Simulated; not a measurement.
In doubt: masses and optical values from hybrid runs of this build are listed as unsure (in some of the runs), which bears on the screening that GW takes from such a start.

System: CaSnO3 (R-3).

It takes space group R-3 (No. 148, trigonal). Conventional cell: a = 5.487 Å, b = 5.487 Å, c = 15.287 Å, α = 90.00°, β = 90.00°, γ = 120.00°. Nearest to Ca lie 6 O at 2.29 to 2.57 Å. Sn has 6 O at 2.01 to 2.06 Å nearest. Nearest to O lie 2 Sn at 2.01 to 2.06 Å and 2 Ca at 2.29 to 2.57 Å. Farther neighbours and most contacts between anions are not listed.

```cif
data_structure
_symmetry_space_group_name_H-M 'P 1'
_symmetry_Int_Tables_number 1
_cell_length_a 6.0000
_cell_length_b 6.0000
_cell_length_c 6.0000
_cell_angle_alpha 54.420
_cell_angle_beta 54.420
_cell_angle_gamma 54.420
_cell_volume 132.86
loop_
_atom_site_label
_atom_site_type_symbol
_atom_site_fract_x
_atom_site_fract_y
_atom_site_fract_z
_atom_site_occupancy
Ca1 Ca 0.63300 0.63300 0.63300 1
Ca2 Ca 0.36700 0.36700 0.36700 1
Sn3 Sn 0.84470 0.84470 0.84470 1
Sn4 Sn 0.15530 0.15530 0.15530 1
O5 O 0.80000 0.04000 0.44700 1
O6 O 0.04000 0.44700 0.80000 1
O7 O 0.44700 0.80000 0.04000 1
O8 O 0.20000 0.96000 0.55300 1
O9 O 0.96000 0.55300 0.20000 1
O10 O 0.55300 0.20000 0.96000 1
```

The cell and positions come from the Crystallography Open Database and are kept as given unless a step says otherwise. PAW set soft_2, made with PBE.

Gaps computed with an electronic-structure code without a self-energy: HSE06 5.03 eV and PBE0 5.76 eV.

Q: What gap should G0W0 on HSE06 give (4×4×4 mesh, 853 empty bands, screening to 200 eV, default PAW files)?

About 5.97 eV: on its mesh the run moves the gap from 5.04 eV by +0.94 eV, and the mesh misses the edges by 0.01 eV. Among the scalar-relativistic levels given, PBE0 is nearest (−0.21 eV). Bands and cutoff are finite, so the gap is not at the basis limit. The miss can reach some tenths of an eV and take either sign; the mesh is an error of its own. The many-body steps are scalar-relativistic: spin-orbit coupling is not in them.

Run times and hardware (CaSnO3, 10 atoms, k-mesh 4×4×4, cutoff 420 eV), all on 1 × NVIDIA H100 80GB HBM3 (shared by up to 3 runs) with 3 threads of AMD EPYC 7R13 (Zen 3), shared host:

| run | level | empty bands | screening cutoff | frequencies | wall time |
| --- | --- | --- | --- | --- | --- |
| SCF and bands | HSE06 | – | – | – | 36 s |
| G0W0 | HSE06 | 853 | 200 eV | contour deformation | 4.7 min |
| SCF and bands | PBE0 | – | – | – | 57 s |

[Paths, hosts, dates, memory and timing lines, banners, echoed tables and standing remarks are left out of the program output.]

[Logs are printed without paths, hosts, clocks, repeated set-up lines and the standing remarks that a program may print on its own settings, such as how far it seeks lower states.]

[Runs of the session that timed out or met a known fault of the program may be left out.]

[Cells called generated may have been cut or substituted from an entry of the Crystallography Open Database or the Materials Project.]

[Hosts, paths, dates, database ids (printed as entryN), source tags and the programs' standing remarks are cut or masked in the printed files.]
